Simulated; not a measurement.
# The valence band of Nb3Sn as photoemission sees it, part 2 of 3

Aim: the valence spectrum of Nb3Sn from He I to hard X-rays, and which orbitals make each feature.

DFT, PBEsol, plane-wave PAW, default files, scalar-relativistic (the session's first sound run).

So far. Step 2 (Self-consistent run, DOS and bands): At the Fermi level the DOS is 17.21 states/eV a cell, and on the broadened curves Nb 4d holds 85 % of the total there.

## 3. With spin–orbit coupling

This step: DFT, PBEsol, plane-wave PAW, default files, with spin-orbit coupling.

Spin–orbit coupling splits and shifts levels of heavy atoms, so the bands are solved again with spinors.

input.yaml reads:

```yaml
crystal:
  lattice:
    - [5.2821, 0.0, 0.0]
    - [0.0, 5.2821, 0.0]
    - [0.0, 0.0, 5.2821]
  atoms:
    - { symbol: Sn, position: [0.5, 0.5, 0.5] }
    - { symbol: Sn, position: [0.0, 0.0, 0.0] }
    - { symbol: Nb, position: [0.0, 0.5, 0.25] }
    - { symbol: Nb, position: [0.0, 0.5, 0.75] }
    - { symbol: Nb, position: [0.5, 0.25, 0.0] }
    - { symbol: Nb, position: [0.75, 0.0, 0.5] }
    - { symbol: Nb, position: [0.5, 0.75, 0.0] }
    - { symbol: Nb, position: [0.25, 0.0, 0.5] }
kpoints:
  mp_grid: { grid: [6, 6, 6] }
  band_path:
    path:
      - [[0.0, 0.0, 0.0], [0.0, 0.5, 0.0], [0.5, 0.5, 0.0], [0.0, 0.0, 0.0], [0.5, 0.5, 0.5], [0.0, 0.5, 0.0]]
      - [[0.5, 0.5, 0.5], [0.5, 0.5, 0.0]]
    npoints: 15
scf:
  occupations: { method: fermi_dirac, width: 0.05 }
  n_extra_bands: 40
hamiltonian:
  xc: pbesol
  pseudopotentials: { kind: paw_fr }
output:
  forces: true
  stress: true
  dos:
    projected: true
    de: 0.05
    e_range: [-30, 12]
    nscf_kmesh: { grid: [10, 10, 10] }
    method: { smearing: { sigma: 0.08, scheme: gaussian } }
  fatbands: true
magnetization:
  noncollinear: true
  spin_orbit: true
```

Run with:

```bash
$ dft run input.yaml --threads 4 --pin off --max-ram 8192MiB --backend cpu --events-out ev --progress --plain --runs-dir out
```

Numbers of over 12 decimals in the logs are rounded to 6 here.

Output:

```text
[...]
non-collinear run that drives no moment, with spin-orbit: no starting moment large enough to seed its density (crystal.atoms[].spin), no starting occupations that ask for one, no magnetisation constraint and no magnetic field, so the semilocal B_xc is pinned to zero
Crystal: 8 atoms, lattice volume = 147.374 Å³
Basis set: ecut = 420 eV, 2897 PW (Γ), exchange–correlation on 72×72×72 points (8 copies of the dense FFT grid, shifted against one another)
Bands: 146, of which v1, the nominal top of the filled ones, is band 106 counted from 1 (105 counted from 0)
Symmetry: 48 space group operations + 48 with time reversal
[...]
k-points: 20 of 216
Projection manifold: j_resolved (fully-relativistic pseudo-atomic orbitals)
[...]
SCF iter   1: F=—  HF=-38887.138500 eV  |F-HF|=—  |Δ(HF+E_count)|=         —  Δρ=6.87e-2  dr2=7.57e0  dr2_m=0.00e0 (ungated)  ethr=3.10e-3  |M|=0.00e0 ∫|m|=0.00e0 μB  |m|>n=0.0e0 m-floor=0.0e0 τ_xc=0.0e0  β_m=0.30  ⟨swp⟩=5.3  Hψ=6715  notcnv=0  defer=170
[...]
spin=Noncollinear: Kerker preconditioning applied to the charge; magnetization (m_x, m_y, m_z) channels mix plain (no charge-response kernel on spin).
SCF iter   2: F=—  HF=-38885.682496 eV  |F-HF|=—  |Δ(HF+E_count)|=    1.46e0  Δρ=5.12e-2  dr2=4.09e0  dr2_m=0.00e0 (ungated)  ethr=3.10e-3  |M|=0.00e0 ∫|m|=0.00e0 μB  |m|>n=0.0e0 m-floor=0.0e0 τ_xc=0.0e0  β_m=0.65  ⟨swp⟩=2.0  Hψ=1765  notcnv=0  defer=574
[...]
SCF iter   8: F=-38884.142516 eV  HF=-38884.142516 eV  |F-HF|=6.55e-11  |Δ(HF+E_count)|=   1.13e-8  Δρ=1.44e-6  dr2=1.40e-9  dr2_m=0.00e0 (ungated)  ethr=9.43e-11  |M|=0.00e0 ∫|m|=0.00e0 μB  |m|>n=0.0e0 m-floor=0.0e0 τ_xc=0.0e0  ⟨swp⟩=11.2  Hψ=7311  notcnv=0
SCF 1 converged in 8 iterations: F = -38884.142516 eV  dr2 = 1.40e-9
[...]
NSCF: frozen V_eff on 92 k-points
[...]
SCF converged after 8 iterations
Magnetization: |M| = 0.0000 μB,  M = (+0.0000, +0.0000, +0.0000) μB
Absolute magnetization: 0.0000 μB (∫|m|)
  site 0: m = (+0.0000, +0.0000, +0.0000) μB, |m| = 0.0000 μB  (R = 1.22 Å)
  site 1: m = (+0.0000, +0.0000, +0.0000) μB, |m| = 0.0000 μB  (R = 1.22 Å)
  site 2: m = (+0.0000, +0.0000, +0.0000) μB, |m| = 0.0000 μB  (R = 1.09 Å)
  site 3: m = (+0.0000, +0.0000, +0.0000) μB, |m| = 0.0000 μB  (R = 1.09 Å)
  site 4: m = (+0.0000, +0.0000, +0.0000) μB, |m| = 0.0000 μB  (R = 1.09 Å)
  site 5: m = (+0.0000, +0.0000, +0.0000) μB, |m| = 0.0000 μB  (R = 1.09 Å)
  site 6: m = (+0.0000, +0.0000, +0.0000) μB, |m| = 0.0000 μB  (R = 1.09 Å)
  site 7: m = (+0.0000, +0.0000, +0.0000) μB, |m| = 0.0000 μB  (R = 1.09 Å)
Free energy (F): -38884.142516 eV
[...]
Internal energy: -38884.038209 eV  (E = F + TS)
E sigma→0 (E₀):  -38884.090362 eV
Entropy (-TS):   -0.104307 eV (-13.038 meV/atom)
Fermi energy:    17.142417 eV
[...]
--- Stress (GPa, compression-positive) ---
       -2.372867       0.000000       0.000000
        0.000000      -2.372867       0.000000
        0.000000       0.000000      -2.372867
  P = ⅓ Tr σ = -2.3729 GPa (-23.729 kbar)
--- Band table (eV; the first three rows and the last of 20) ---
  k-point 0: bands = [... 102 lower, 16.6002, 16.6002, 17.0768, 17.0768, 17.0768, 17.0768, 19.4874, 19.4874, ... 36 higher]
  k-point 1: bands = [... 102 lower, 16.6512, 16.6512, 17.1332, 17.1332, 17.1424, 17.1424, 19.2549, 19.2549, ... 36 higher]
  k-point 2: bands = [... 102 lower, 16.5023, 16.5023, 17.0256, 17.0256, 17.1091, 17.1091, 18.4385, 18.4385, ... 36 higher]
  k-point 19: bands = [... 102 lower, 17.1608, 17.1608, 17.2353, 17.2353, 17.2353, 17.2353, 17.2898, 17.2898, ... 36 higher]
```

Elapsed: 6.1 min, on 4 threads of Arm Neoverse V2, shared host; peak memory 2.6 GiB.

Numbers from this step:

| Quantity | Value |
| --- | --- |
| free energy | -38884.1425 eV |
| energy at zero smearing | -38884.0904 eV |
| smearing term TS | 0.1043 eV |
| pressure | -2.373 GPa |
| share of occupied states in no projected shell | 0.0053 of the occupied states in the window |
| DOS at the Fermi level | 15.22 states/eV/cell |

The electronic bands at the labelled points (eV, zero at the Fermi level; # counts the bands kept):

| point | #31 | #32 | #33 | #34 | #37 | #38 | #39 | #40 |
| --- | --- | --- | --- | --- | --- | --- | --- | --- |
| Γ | -0.55 | -0.55 | -0.54 | -0.54 | -0.06 | -0.06 | -0.06 | -0.06 |
| 0.47 of the way | -0.59 | -0.59 | -0.52 | -0.52 | 0.01 | 0.01 | 0.02 | 0.02 |
| X | -1.01 | -1.01 | -0.84 | -0.84 | -0.37 | -0.37 | -0.37 | -0.37 |
| 0.47 of the way | -0.50 | -0.50 | -0.46 | -0.46 | -0.17 | -0.17 | -0.15 | -0.15 |
| M | 0.10 | 0.10 | 0.14 | 0.14 | 0.19 | 0.19 | 0.57 | 0.57 |
| 0.53 of the way | -0.52 | -0.52 | -0.47 | -0.47 | -0.12 | -0.12 | 0.10 | 0.10 |
| Γ | -0.55 | -0.55 | -0.54 | -0.54 | -0.06 | -0.06 | -0.06 | -0.06 |
| 0.47 of the way | -0.52 | -0.52 | -0.49 | -0.49 | -0.15 | -0.15 | -0.14 | -0.14 |
| R | 0.02 | 0.02 | 0.02 | 0.02 | 0.10 | 0.10 | 0.10 | 0.10 |
| 0.47 of the way | -0.59 | -0.59 | -0.29 | -0.29 | 0.02 | 0.02 | 0.06 | 0.06 |
| X | -1.01 | -1.01 | -0.84 | -0.84 | -0.37 | -0.37 | -0.37 | -0.37 |
| jump to R | 0.02 | 0.02 | 0.02 | 0.02 | 0.10 | 0.10 | 0.10 | 0.10 |
| 0.47 of the way | -0.03 | -0.03 | -0.01 | -0.01 | 0.10 | 0.10 | 0.16 | 0.16 |
| M | 0.10 | 0.10 | 0.14 | 0.14 | 0.19 | 0.19 | 0.57 | 0.57 |

Of the projections kept (Sn s, Sn p, Nb s, Nb d, not projected), the largest for each band there; the rest of the weight can lie on other orbitals:

| point | #31 | #32 | #33 | #34 | #37 | #38 | #39 | #40 |
| --- | --- | --- | --- | --- | --- | --- | --- | --- |
| Γ | Nb d 0.95 | Nb d 0.95 | Nb d 0.95 | Nb d 0.95 | Nb d 0.87 | Nb d 0.87 | Nb d 0.87 | Nb d 0.87 |
| X | Nb d 0.95 | Nb d 0.95 | Nb d 0.97 | Nb d 0.97 | Nb d 0.84 | Nb d 0.84 | Nb d 0.84 | Nb d 0.84 |
| M | Nb d 0.79 | Nb d 0.79 | Nb d 0.98 | Nb d 0.98 | Nb d 0.98 | Nb d 0.98 | Nb d 0.98 | Nb d 0.98 |
| Γ | Nb d 0.95 | Nb d 0.95 | Nb d 0.95 | Nb d 0.95 | Nb d 0.87 | Nb d 0.87 | Nb d 0.87 | Nb d 0.87 |
| R | Nb d 0.96 | Nb d 0.96 | Nb d 0.96 | Nb d 0.96 | Nb d 0.87 | Nb d 0.87 | Nb d 0.87 | Nb d 0.87 |
| X | Nb d 0.95 | Nb d 0.95 | Nb d 0.97 | Nb d 0.97 | Nb d 0.84 | Nb d 0.84 | Nb d 0.84 | Nb d 0.84 |

Simulated valence spectra by photon energy, shown to 13 eV, since a deeper line would dwarf them at some energies; the 100 % can be that line's tail at the edge; this run's widths, added to any smearing of the DOS itself: Gaussian 0.2 eV, Lorentzian 0.2 eV plus 0.05 an eV of depth. Table of intensity by binding energy, zero at the Fermi level; values in % of the maximum within 13 eV:

| binding energy (eV) | 21.2 eV | 60 eV | 1486.7 eV | 9251.7 eV |
| --- | --- | --- | --- | --- |
| -1 | 2.89 | 5.39 | 3.63 | 2.59 |
| 0 | 61.9 | 63.2 | 61.8 | 34.2 |
| 1 | 60.6 | 61.6 | 59.9 | 31.3 |
| 2 | 82.4 | 83.6 | 83.4 | 50.9 |
| 3 | 48.2 | 51.6 | 55.3 | 52.4 |
| 4 | 18.0 | 23.7 | 25.4 | 38.2 |
| 5 | 5.11 | 10.5 | 8.59 | 14.0 |
| 6 | 1.49 | 7.26 | 3.74 | 6.37 |
| 7 | 1.70 | 8.82 | 5.54 | 14.8 |
| 8 | 8.24 | 21.5 | 26.2 | 98.0 |
| 9 | 1.35 | 11.6 | 7.53 | 24.9 |
| 10 | 0.463 | 11.1 | 3.76 | 6.55 |
| 11 | 0.277 | 13.0 | 3.64 | 4.37 |
| 12 | - | 15.9 | 4.10 | 4.05 |

Maxima picked by a test of local sharpness, so broad peaks and shoulders can be missing; peaks within 0.45 eV of a curve's cut are left out. Valence peaks, by row:

| photon energy (eV) | binding energy (eV) | height (% of the maximum within 13 eV) | main shell | its share (%) |
| --- | --- | --- | --- | --- |
| 21.2 | 7.9 | 8.627 | Nb 4d | 98.69 |
| 21.2 | 4.3 | 19.48 | Nb 4d | 90.45 |
| 21.2 | 2.75 | 51.81 | Nb 4d | 95.41 |
| 21.2 | 1.8 | 100 | Nb 4d | 98.66 |
| 21.2 | 0.4 | 99.47 | Nb 4d | 98.98 |
| 60 | 20.35 | 2142 | Sn 4d | 99.93 |
| 60 | 7.95 | 21.82 | Nb 4d | 34.93 |
| 60 | 4.3 | 25.98 | Nb 4d | 61.16 |
| 60 | 2.75 | 54.65 | Nb 4d | 81.58 |
| 60 | 1.8 | 100 | Nb 4d | 88.98 |
| 60 | 0.4 | 99.85 | Nb 4d | 88.93 |
| 1487 | 20.35 | 426.5 | Sn 4d | 99.34 |
| 1487 | 7.95 | 26.87 | Sn 5s | 57.43 |
| 1487 | 4.35 | 29.17 | Nb 4d | 55.14 |
| 1487 | 2.8 | 57.95 | Nb 4d | 77.92 |
| 1487 | 1.8 | 100 | Nb 4d | 90.44 |
| 1487 | 0.4 | 98.13 | Nb 4d | 91.97 |
| 9252 | 20.35 | 235.3 | Sn 4d | 97.75 |
| 9252 | 7.95 | 100 | Sn 5s | 87.36 |
| 9252 | 4.35 | 49.66 | Sn 5p | 42.47 |
| 9252 | 3.3 | 54.26 | Sn 5p | 55.59 |
| 9252 | 1.8 | 57.82 | Nb 4d | 50.36 |
| 9252 | 0.35 | 51.52 | Nb 4d | 56.2 |

Spectra as before, but with a recipe of its own (widths, and in some runs the light), which changes peak heights and what is resolved: Gaussian 0.2 eV, Lorentzian 0.2 eV plus 0.05 times the binding energy, unpolarised light, analyser at 54.7°, Fermi edge at 20 K; some photon energies differ too.

The two runs compared:

| quantity | this run | base run | difference |
| --- | --- | --- | --- |
| DOS at the Fermi level (states/eV/cell) | 15.217 | 17.209 | -1.99 |

## 4. With r²SCAN

This step: DFT, r2SCAN, plane-wave PAW, default files, scalar-relativistic.

The run is repeated with r²SCAN on the same cell, to see how much the levels hang on the functional.

Changes to input.yaml since step 3:

```diff
@@ -23,6 +23,6 @@
   occupations: { method: fermi_dirac, width: 0.05 }
-  n_extra_bands: 40
+  n_extra_bands: 20
 hamiltonian:
-  xc: pbesol
-  pseudopotentials: { kind: paw_fr }
+  xc: r2scan
+  pseudopotentials: { kind: paw }
 output:
@@ -35,6 +35,2 @@
     nscf_kmesh: { grid: [10, 10, 10] }
-    method: { smearing: { sigma: 0.08, scheme: gaussian } }
   fatbands: true
-magnetization:
-  noncollinear: true
-  spin_orbit: true
```

Output:

```text
[...]
Crystal: 8 atoms, lattice volume = 147.374 Å³
Basis set: ecut = 500 eV, 3743 PW (Γ), exchange–correlation on 160×160×160 points (64 copies of the dense FFT grid, shifted against one another)
Bands: 73, of which v1, the nominal top of the filled ones, is band 53 counted from 1 (52 counted from 0)
Symmetry: 48 space group operations
[...]
k-points: 20 of 216
[...]
SCF iter   1: F=—  HF=-39460.917892 eV  |F-HF|=—  |Δ(HF+E_count)|=         —  Δρ=9.68e-3  dr2=1.38e-1  dr2_τ=8.84e-2  ethr=1.77e-3  ⟨swp⟩=6.0  Hψ=5287  notcnv=0  defer=51
[...]
SCF iter   7: F=-39460.922449 eV  HF=-39460.922449 eV  |F-HF|=2.11e-9  |Δ(HF+E_count)|=   5.23e-8  Δρ=2.81e-6  dr2=1.37e-8  dr2_τ=9.95e-10  ethr=9.43e-11  ⟨swp⟩=9.7  Hψ=6039  notcnv=0
SCF 1 converged in 7 iterations: F = -39460.922449 eV  dr2 = 1.37e-8
[...]
SCF converged after 7 iterations
Free energy (F): -39460.922449 eV
[...]
Internal energy: -39460.827553 eV  (E = F + TS)
E sigma→0 (E₀):  -39460.875001 eV
Entropy (-TS):   -0.094896 eV (-11.862 meV/atom)
Fermi energy:    17.265934 eV
[...]
--- Stress (GPa, compression-positive) ---
        2.121105      -0.000000       0.000000
       -0.000000       2.121105       0.000000
        0.000000       0.000000       2.121105
  P = ⅓ Tr σ = 2.1211 GPa (21.211 kbar)
--- Band table (eV; the first three rows and the last of 20) ---
  k-point 0: bands = [... 49 lower, 16.6260, 16.6260, 16.6260, 17.2019, 17.2019, 19.8814, 19.8814, 19.8814, ... 16 higher]
  k-point 1: bands = [... 49 lower, 16.6064, 16.6762, 16.6762, 17.2606, 17.2663, 19.5861, 19.7678, 19.7678, ... 16 higher]
  k-point 2: bands = [... 49 lower, 16.5187, 16.5406, 16.5406, 17.1344, 17.2355, 18.7054, 19.6235, 19.6235, ... 16 higher]
  k-point 19: bands = [... 49 lower, 17.3486, 17.3486, 17.3486, 17.3486, 17.3486, 17.3545, 17.3545, 17.3545, ... 16 higher]
```

Elapsed: 33 s, on 4 threads; peak memory 1.1 GiB; 2.2 min of CPU time.

Numbers from this step:

* free energy: -39460.9224 eV
* energy at zero smearing: -39460.8750 eV
* smearing term TS: 0.09490 eV
* Fermi energy: 17.27 eV
* pressure: 2.121 GPa
* share of occupied states in no projected shell: 0.0078 of the occupied states in the window
* DOS at the Fermi level: 15.97 states/eV/cell

Electronic bands along the path, in eV, zero at the Fermi level; # counts the bands kept:

| point | #16 | #17 | #18 | #19 | #20 | #21 | #22 | #23 |
| --- | --- | --- | --- | --- | --- | --- | --- | --- |
| Γ | -0.63 | -0.63 | -0.63 | -0.06 | -0.06 | 2.62 | 2.62 | 2.62 |
| 0.47 of the way | -0.67 | -0.59 | -0.59 | 0.02 | 0.02 | 1.98 | 2.44 | 2.44 |
| X | -1.05 | -0.93 | -0.93 | -0.41 | -0.41 | 1.63 | 1.63 | 2.39 |
| 0.47 of the way | -0.56 | -0.50 | -0.44 | -0.20 | -0.15 | 1.26 | 1.52 | 1.62 |
| M | 0.11 | 0.13 | 0.19 | 0.19 | 0.65 | 0.65 | 0.68 | 0.78 |
| 0.53 of the way | -0.61 | -0.52 | -0.44 | -0.13 | 0.10 | 1.54 | 1.99 | 2.33 |
| Γ | -0.63 | -0.63 | -0.63 | -0.06 | -0.06 | 2.62 | 2.62 | 2.62 |
| 0.47 of the way | -0.57 | -0.57 | -0.35 | -0.15 | -0.15 | 1.29 | 1.29 | 2.37 |
| R | 0.09 | 0.09 | 0.09 | 0.09 | 0.09 | 0.10 | 0.10 | 0.10 |
| 0.47 of the way | -0.63 | -0.31 | -0.31 | 0.07 | 0.07 | 0.63 | 0.63 | 1.26 |
| X | -1.05 | -0.93 | -0.93 | -0.41 | -0.41 | 1.63 | 1.63 | 2.39 |
| jump to R | 0.09 | 0.09 | 0.09 | 0.09 | 0.09 | 0.10 | 0.10 | 0.10 |
| 0.47 of the way | -0.01 | -0.01 | 0.12 | 0.13 | 0.13 | 0.24 | 0.61 | 0.61 |
| M | 0.11 | 0.13 | 0.19 | 0.19 | 0.65 | 0.65 | 0.68 | 0.78 |

Of the projections kept (Sn s, Sn p, Nb s, Nb d, not projected), the largest for each band there; the rest of the weight can lie on other orbitals:

| point | #16 | #17 | #18 | #19 | #20 | #21 | #22 | #23 |
| --- | --- | --- | --- | --- | --- | --- | --- | --- |
| Γ | Nb d 0.95 | Nb d 0.95 | Nb d 0.95 | Nb d 0.86 | Nb d 0.86 | Nb d 0.99 | Nb d 0.99 | Nb d 0.99 |
| X | Nb d 0.95 | Nb d 0.97 | Nb d 0.97 | Nb d 0.84 | Nb d 0.84 | Nb d 0.90 | Nb d 0.90 | Nb d 0.97 |
| M | Nb d 0.80 | Nb d 0.47 | Nb d 0.99 | Nb d 0.99 | Nb d 0.94 | Nb d 0.94 | Nb d 0.98 | Nb d 0.94 |
| Γ | Nb d 0.95 | Nb d 0.95 | Nb d 0.95 | Nb d 0.86 | Nb d 0.86 | Nb d 0.99 | Nb d 0.99 | Nb d 0.99 |
| R | Nb d 0.87 | Nb d 0.87 | Nb d 0.87 | Nb d 0.87 | Nb d 0.87 | Nb d 0.97 | Nb d 0.97 | Nb d 0.97 |
| X | Nb d 0.95 | Nb d 0.97 | Nb d 0.97 | Nb d 0.84 | Nb d 0.84 | Nb d 0.90 | Nb d 0.90 | Nb d 0.97 |

Simulated valence spectra by photon energy, shown to 13 eV, since a deeper line would dwarf them at some energies; the 100 % can be that line's tail at the edge; this run's widths, added to any smearing of the DOS itself: Gaussian 0.15 eV, Lorentzian 0.1 eV plus 0.03 an eV of depth. Intensity against binding energy, zero at the Fermi level; values in % of the maximum within 13 eV:

| binding energy (eV) | 21.2 eV | 40.8 eV | 250 eV | 1486.7 eV | 8047.8 eV |
| --- | --- | --- | --- | --- | --- |
| -1.0 | 1.24 | 1.28 | 1.34 | 1.51 | 0.805 |
| -0.5 | 2.92 | 2.96 | 3.01 | 3.19 | 1.59 |
| 0.0 | 56.7 | 56.8 | 56.8 | 56.7 | 26.7 |
| 0.5 | 88.0 | 88.2 | 87.9 | 86.7 | 37.0 |
| 1.0 | 38.3 | 38.5 | 38.4 | 37.9 | 16.6 |
| 1.5 | 58.9 | 59.0 | 58.8 | 58.3 | 25.7 |
| 2.0 | 94.8 | 94.8 | 94.8 | 95.1 | 46.3 |
| 2.5 | 38.1 | 37.7 | 38.2 | 40.7 | 25.3 |
| 3.0 | 45.0 | 43.8 | 44.8 | 50.8 | 38.1 |
| 3.5 | 38.3 | 37.1 | 38.6 | 46.1 | 41.1 |
| 4.0 | 13.4 | 12.9 | 13.9 | 17.9 | 19.9 |
| 4.5 | 17.9 | 17.1 | 19.4 | 27.2 | 38.9 |
| 5.0 | 7.12 | 6.86 | 7.89 | 11.4 | 16.8 |
| 5.5 | 1.52 | 1.55 | 1.83 | 2.70 | 3.46 |
| 6.0 | 0.821 | 0.895 | 1.11 | 1.76 | 2.25 |
| 6.5 | 0.626 | 0.724 | 0.969 | 1.63 | 2.43 |
| 7.0 | 0.634 | 0.760 | 1.10 | 1.96 | 3.65 |
| 7.5 | 1.06 | 1.26 | 1.96 | 3.53 | 8.58 |
| 8.0 | 5.82 | 6.59 | 10.5 | 18.4 | 53.7 |
| 8.5 | 6.29 | 7.29 | 12.5 | 23.1 | 71.2 |
| 9.0 | 1.74 | 2.24 | 4.50 | 9.24 | 29.1 |
| 9.5 | 0.629 | 0.931 | 2.00 | 4.35 | 12.6 |
| 10.0 | 0.303 | 0.501 | 0.937 | 2.03 | 3.94 |
| 10.5 | 0.202 | 0.391 | 0.706 | 1.58 | 2.11 |
| 11.0 | 0.153 | 0.350 | 0.638 | 1.48 | 1.52 |
| 11.5 | - | 0.336 | 0.624 | 1.49 | 1.26 |
| 12.0 | - | 0.336 | 0.636 | 1.56 | 1.13 |
| 12.5 | - | 0.346 | 0.668 | 1.67 | 1.08 |

Spectra as before, but with a recipe of its own (widths, and in some runs the light), which changes peak heights and what is resolved: Gaussian 0.15 eV, Lorentzian 0.1 eV plus 0.03 times the binding energy, unpolarised light, analyser at 90°, Fermi edge at 20 K; some photon energies differ too.

The two runs compared:

| quantity | this run | base run | difference |
| --- | --- | --- | --- |
| DOS at the Fermi level (states/eV/cell) | 15.975 | 17.209 | -1.23 |

[end of part 2 of 3]

[Logs are printed without paths, hosts, clocks, repeated set-up lines and the standing remarks that a program may print on its own settings, such as how far it seeks lower states.]

[Hosts, paths, dates, database ids (printed as entryN), source tags and the programs' standing remarks are cut or masked in the printed files.]

[Maps of the electrostatic potential energy from the program leave out the sawtooth potential of an applied field or a dipole correction, so their vacuum need not be flat; work functions include it.]

[Peak lists hold at most the 14 tallest peaks of each spectrum; further lines can be left out.]
